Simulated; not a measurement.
# MgO (Fm-3m): Sr_Mg, q = 0, part 2 of 2

Aim: the structure, spin and electronic states of Sr_Mg in MgO (Fm-3m) with charge 0. The model is a cell of 54 host atoms with 1 Mg taken out and 1 Sr put in.

Plane-wave PAW DFT, r2SCAN; relaxation and single points of a defect supercell.

So far: The structure; Geometry, r2SCAN.

## 3. Single point

Level of this step: plane-wave PAW DFT, r2SCAN; single point of a neutral defect supercell on the structure relaxed with r2SCAN; PAW set soft_1.

Defect states can disperse in a cell of this size, so the energy is taken again at a 2×2×2 shifted mesh, on the relaxed structure. This run also reports how far each state near the gap is spread.

The sampling is now a 2×2×2 shifted mesh.

q0.point/input.yaml reads:

```yaml
crystal:
  checkpoint: "../q0.relax.run"
  host: checkpoint
basis:
  ecutwfc: 500
  xc_grid: 2
hamiltonian:
  xc: r2scan
  pseudopotentials: { kind: paw, paw: { folder: soft_1 } }
kpoints:
  mp_grid: { grid: [2, 2, 2], shift: [0.5, 0.5, 0.5] }
scf:
  occupations: { method: fermi_dirac, width: 0.01 }
  max_iter: 60
output:
  forces: true
  eigenvalues: true
  charged_corrections:
    epsilon: 3.24
    static_epsilon: 10.37
    defect_position: [0.666667, 0.666667, 0.333333]
  eigenstates: { localisation: true }
  populations: true
  band_densities: [{ bands: [v1, v1] }, { bands: [c1, c1] }]
  write_density: true
  write_potential: true
  volumetric_format: npy
  elf: true
checkpoint:
  read: "../q0.relax.run"
  write: "../q0.point.run"
  compress: false
  write_wavefunctions: false
  write_every: 100000
```

Started as:

```
dft run input.yaml --threads 4 --pin off --max-ram 7536MiB --backend cpu --events-out ev --progress --plain --runs-dir out
```

Numbers of over 12 decimals in the logs are rounded to 6 here.

Log:

```text
[...]
crystal.checkpoint: the structure is that of <dir>, a `relax` run, at its step 4: its result, under r2scan at a charge of 0 e; 54 atoms read, 0 with a starting moment; crystal.structure_sha256 for this input is
[...]
Crystal: 54 atoms, lattice volume = 502.776 Å³
Basis set: ecut = 500 eV, 12675 PW (Γ), exchange–correlation on 144×144×144 points (8 copies of the dense FFT grid, shifted against one another)
Bands: 270, of which v1, the nominal top of the filled ones, is band 216 counted from 1 (215 counted from 0)
Symmetry: 1 space group operations
[...]
k-points: 4 of 8 (time reversal used)
[...]
Stability of the state it starts from, as read at its close in the unpolarized treatment: not read negative (Ritz values of 1 − χ₀K, real part plus size of imaginary part, from 0.98 to 1.3, by its mixing steps under no symmetry)
[...]
SCF iter   6: F=-69080.426632 eV  HF=-69080.426632 eV  |F-HF|=5.79e-8  |Δ(HF+E_count)|=   1.48e-7  Δρ=5.44e-6  dr2=9.42e-8  dr2_τ=1.82e-8  ethr=2.31e-11  ⟨swp⟩=12.2  Hψ=8084  notcnv=0
SCF 1 converged in 6 iterations: F = -69080.426632 eV  dr2 = 9.42e-8
[...]
SCF converged after 6 iterations
Free energy (F): -69080.426632 eV
[...]
Internal energy: -69080.426632 eV  (E = F + TS)
E sigma→0 (E₀):  -69080.426632 eV
Fermi energy:    11.149033 eV
[...]
--- Forces (eV/Å), atoms counted from 1 ---
  atom   1  Mg     0.00345080     0.00249164    -0.00346180
  atom   2  O     -0.00173703    -0.00201509     0.00289558
  [... 25 atoms left out ...]
  atom  28  O     -0.00873091    -0.00899428    -0.00828918
  [... 3 atoms left out ...]
  atom  32  O     -0.00469807    -0.00566223    -0.01065563
  atom  33  Mg    -0.00153414     0.00571034     0.00636975
  atom  34  O      0.00886994     0.00455296     0.00771127
  [... 9 atoms left out ...]
  atom  44  O     -0.00869213    -0.00260400    -0.00797770
  atom  45  Mg     0.00457889    -0.00346033     0.00638623
  atom  46  O      0.00407867     0.00786189     0.01003036
  atom  47  Mg    -0.00127390    -0.00270614     0.00308210
  [... 2 atoms left out ...]
  atom  50  O      0.00757446     0.00916796     0.00891943
  atom  51  Sr    -0.00035932     0.00084094     0.00091177
  [... 3 atoms left out ...]
  max |Σ_I F_I| component: 7.34e-3 eV/Å
--- Band table (eV) ---
[...]
[... further k-points left out ...]
--- Löwdin populations: 54 sites ---
  site symbol       q [e]
     0     Mg      8.4317
     1      O      7.4294
  [... 25 atoms left out ...]
    27      O      7.4201
  [... 3 atoms left out ...]
    31      O      7.4201
    32     Mg      8.4387
    33      O      7.4201
  [... 9 atoms left out ...]
    43      O      7.4201
    44     Mg      8.4387
    45      O      7.4201
    46     Mg      8.4387
  [... 2 atoms left out ...]
    49      O      7.4201
    50     Sr      8.2725
  [... 3 atoms left out ...]
  spilling = 0.009021 (of n_electrons = 432.000000)
--- Band densities, each state counted as filled ---
  window                                       electrons  max residual (eV)  cut levels
  bands: [v1, v1]                               2.000000             1.0e-9           1
  bands: [c1, c1]                               2.000000             7.3e-5           0
```

The job ended after 53 s (4 threads of Arm Neoverse V2, shared host; peak memory 3.4 GiB).

Under r2SCAN at a 2×2×2 shifted mesh the largest force component on this structure is 0.02 eV/Å.

From eigenstates.tsv, first k-point; energies on the run's zero. The participation number counts the atoms that a state is spread over, of 54; bands count from 0.

```csv
spin,band,energy (eV),occupation,participation,largest share on,share
both,210,7.678,2.00,30.0,O28,0.04
both,211,7.721,2.00,17.1,O28,0.09
both,212,7.757,2.00,19.9,O50,0.11
both,213,7.757,2.00,19.9,O44,0.09
both,214,8.053,2.00,20.2,O34,0.10
both,215,8.053,2.00,20.2,O28,0.11
both,216,14.238,0.00,53.3,O26,0.02
both,217,16.143,0.00,16.5,Sr51,0.21
both,218,16.161,0.00,27.5,Sr51,0.14
both,219,16.251,0.00,5.9,Sr51,0.38
both,220,16.251,0.00,5.9,Sr51,0.38
```

Under r2SCAN at the first k-point of a 2×2×2 shifted mesh, the highest filled state is spread over 20 of 54 atoms, and the lowest empty one, 6.19 eV above it, is spread over 53 of 54 atoms.

Valence electrons by atom (Löwdin), nearest atoms first, with the excess over far atoms of the same element, which can also hold differences between inequivalent host sites (the log counts sites from 0):

```csv
atom,distance from the centre (Å),electrons,excess
Sr51,0.00,8.273,-
O28,2.27,7.420,-0.009
O44,2.28,7.420,-0.009
O32,2.28,7.420,-0.009
O46,2.28,7.420,-0.009
O34,2.28,7.420,-0.009
O50,2.28,7.420,-0.009
Mg45,3.02,8.439,0.004
```

Smooth density of the highest filled band in the ac plane at fractional y = 0.667, through the centre, with atoms of Mg and Sr within 0.45 Å of it.

Ten steps, logarithmic in the rise over the least value, from '0' (-0.01 × 1e-2 Å⁻³) to '9' (3.87 × 1e-2 Å⁻³), each cell a mean:
```
0001100000001110110000001
0011111000001111000001110
0111111100000111001001110
0111011100110011001100110
0111011100110011001110010
0011111100111000001110000
0001111000010000101111000
1000000011000000110010000
0000000011111211110001000
0000111001123332110011110
0000111001223333212101110
0110011001332232123310111
1111000002332144213431000
0111110001333478732443100
0011110001232489851233100
1100000111111168656311111
1000000000122213589722210
0001111100013430589733321
0000111100002443256523331
0000001101100233113212332
0111000001111022223332221
0011100000111001113333211
0001100000011100111222111
1100000010000000110111001
```
Columns run along a (8.9 Å), rows up along c (8.9 Å). Atoms in or near the plane, at fractional coordinates: Mg at (0.01, 0.99), Mg at (0.01, 0.33), Mg at (0.00, 0.67), Mg at (0.33, 0.00), Mg at (0.33, 0.33), Mg at (0.33, 0.67), Mg at (0.67, 0.99), Sr at (0.67, 0.33), Mg at (0.67, 0.67).

Smooth density of the lowest empty band in the ac plane at fractional y = 0.667, through the centre, with atoms of Mg and Sr within 0.45 Å of it.

Ten steps, logarithmic in the rise over the least value, from '_' (0.49 × 1e-3 Å⁻³) to '@' (6.42 × 1e-3 Å⁻³), each cell a mean:
```
@@%%##%%%%%%%%##%%%%##@@@@%%%%##%%@@##%%@@%%@@%%##
####%%@@%%%%%%%%%%##%%@@@@%%%%%%%%####%%%%%%%%%%%%
%%%%@@@@@@%%%%%%%%%%%%@@@@%%%%%%@@%%%%@@@@%%%%%%%%
%%%%@@@@@@@@%%%%%%%%%%%%@@@@%%@@@@@@@@@@@@%%%%%%%%
%%%%%%%%@@@@@@%%%%%%%%%%%%@@@@@@@@@@%%%%%%@@@@%%%%
%%%%%%%%@@@@%%%%%%%%%%%%%%%%%%%%%%%%%%%%%%@@@@%%%%
##%%%%%%%%%%##%%%%##%%%%%%%%%%##%%%%%%%%%%@@%%####
@@##%%@@%%%%##%%@@%%%%@@@@@@%%##@@@@##%%%%@@%%##%%
%%##%%%%%%%%%%##%%##%%@@@@@@@@%%%%%%##%%%%%%%%%%##
####%%%%%%%%%%%%%%%%@@@@@@@@@@@@@@%%%%%%%%%%%%%%%%
@@@@@@@@%%%%%%%%@@@@@@@@@@@@%%@@@@@@@@@@@@%%%%%%%%
%%@@@@@@@@%%%%%%@@@@@@@@@@%%##%%%%@@@@@@@@@@%%%%%%
%%%%%%%%@@@@%%@@@@@@@@%%%%**====**%%@@@@@@@@@@@@%%
%%%%%%%%@@@@%%%%%%@@@@%%##==__++====##%%@@@@@@%%%%
##%%%%%%@@%%####%%%%@@@@%%++--%%%%**--##@@@@@@%%##
@@%%%%@@@@@@%%%%@@%%@@@@@@##::%%@@@@**==%%@@@@%%%%
%%%%%%@@@@@@%%%%%%%%%%@@@@%%++==%%@@%%::**%%@@@@%%
%%##%%@@@@%%%%%%####%%@@@@@@%%++==####::++%%@@@@@@
@@%%%%@@@@%%%%%%%%%%@@@@@@@@@@%%**--....**%%%%@@@@
@@%%%%%%@@@@%%%%%%%%%%@@@@@@@@@@%%##****##%%@@@@@@
@@%%%%%%%%@@@@@@@@%%%%%%@@@@@@@@@@@@%%%%%%@@@@@@@@
@@%%%%%%%%@@%%%%%%%%%%%%%%@@@@@@@@@@@@@@@@@@@@@@@@
##%%%%%%%%%%########%%%%%%%%%%##%%%%@@@@@@@@@@%%##
@@##%%%%%%%%%%%%@@%%%%%%%%%%%%##@@%%%%@@@@@@@@%%%%
```
Columns run along a (8.9 Å), rows up along c (8.9 Å). Atoms in or near the plane, at fractional coordinates: Mg at (0.01, 0.99), Mg at (0.01, 0.33), Mg at (0.00, 0.67), Mg at (0.33, 0.00), Mg at (0.33, 0.33), Mg at (0.33, 0.67), Mg at (0.67, 0.99), Sr at (0.67, 0.33), Mg at (0.67, 0.67).

Electrostatic potential energy in the ac plane at fractional y = 0.667, through the centre, with atoms of Mg and Sr within 0.45 Å of it. With pseudopotentials it is smooth inside the atoms' cores, unlike the true potential.

Ten even steps from '0' (-90 eV) to '9' (12 eV), each cell a mean:
```
0269999511599996204899984
5579999875799999755899998
9899999999999999988999999
9999999999999999999999999
9999999999999999999999999
8999998789999987789999987
4799996236999984258999853
0489997202799984005999950
1279998522699997314899984
6579999976799999866899998
9899999999999999999999999
9999999999999999999999999
9999999999999998999999999
8999998789999975689999987
4799996337999960027999863
0389996102899970002899961
1269998511699984000699984
6579999865799998523799998
9899999998999999988899999
9999999999999999999999999
9999999999999999999999999
8999998789999988899999987
4799996336999984368999863
0489997202799983016999961
```
Columns run along a (8.9 Å; values clipped at the 3rd and 97th percentile), rows up along c (8.9 Å). Atoms in or near the plane, at fractional coordinates: Mg at (0.01, 0.99), Mg at (0.01, 0.33), Mg at (0.00, 0.67), Mg at (0.33, 0.00), Mg at (0.33, 0.33), Mg at (0.33, 0.67), Mg at (0.67, 0.99), Sr at (0.67, 0.33), Mg at (0.67, 0.67).

From the caveats of place-levels on the r2SCAN run of this state at a 2×2×2 shifted mesh, each cut to its opening words:

- charge 0: its alignment with the host at atomic sites is doubtful: the cell is too small to show whether the defect's potential has decayed: take a larger one

## 4. What came out

- charge: 0
- total moment: none, the run has no spin polarisation
- energy gained in the first finished relaxation of this state as set up: 3.15 eV, from the randomly displaced start
- largest displacement from the ideal sites: 0.17 Å
- neighbours of Sr51: O 2.28, O 2.28, O 2.28, O 2.28, O 2.28, O 2.28 Å
- move of Sr51 off its site: 0.00 Å
- highest filled state at the first k-point: spread over 20 of 54 atoms
- lowest empty state at the first k-point: 6.19 eV above it, spread over 53 of 54 atoms

In words: At charge 0 the cell relaxes by 3.15 eV from its start (a figure that depends in part on that start) in its first finished relaxation; after the last one (r2SCAN) atoms stand up to 0.17 Å from the ideal sites; at the first k-point the highest filled state is spread over 20 of 54 atoms and the lowest empty one lies 6.19 eV above it. place-levels (r2SCAN) holds charge 0 at 0 μB, and puts (+1/0) at 0.00 eV (with band filling) and (0/−1) at 5.72 eV (with band filling) above the valence top, with a gap of 5.68 eV. The energy fell by 3.153 eV from the randomly displaced start; against the sites as typed, O32 ends farthest off, by 0.17 Å, once the mean shift is taken out. Keep in mind: the images are only 8.9 Å apart; r2SCAN makes the gap too small and tends to spread out bound carriers.

[Logs are printed without paths, hosts, clocks, repeated set-up lines and the standing remarks that a program may print on its own settings, such as how far it seeks lower states.]

[Hosts, paths, dates, database ids (printed as entryN), source tags and the programs' standing remarks are cut or masked in the printed files.]

[A defect's name tells the site on which it was built; relaxed atoms can leave that site.]

[For some hosts the program warned that the k-mesh of the response run may be too coarse for force constants and the static dielectric constant; such warnings are not shown here.]
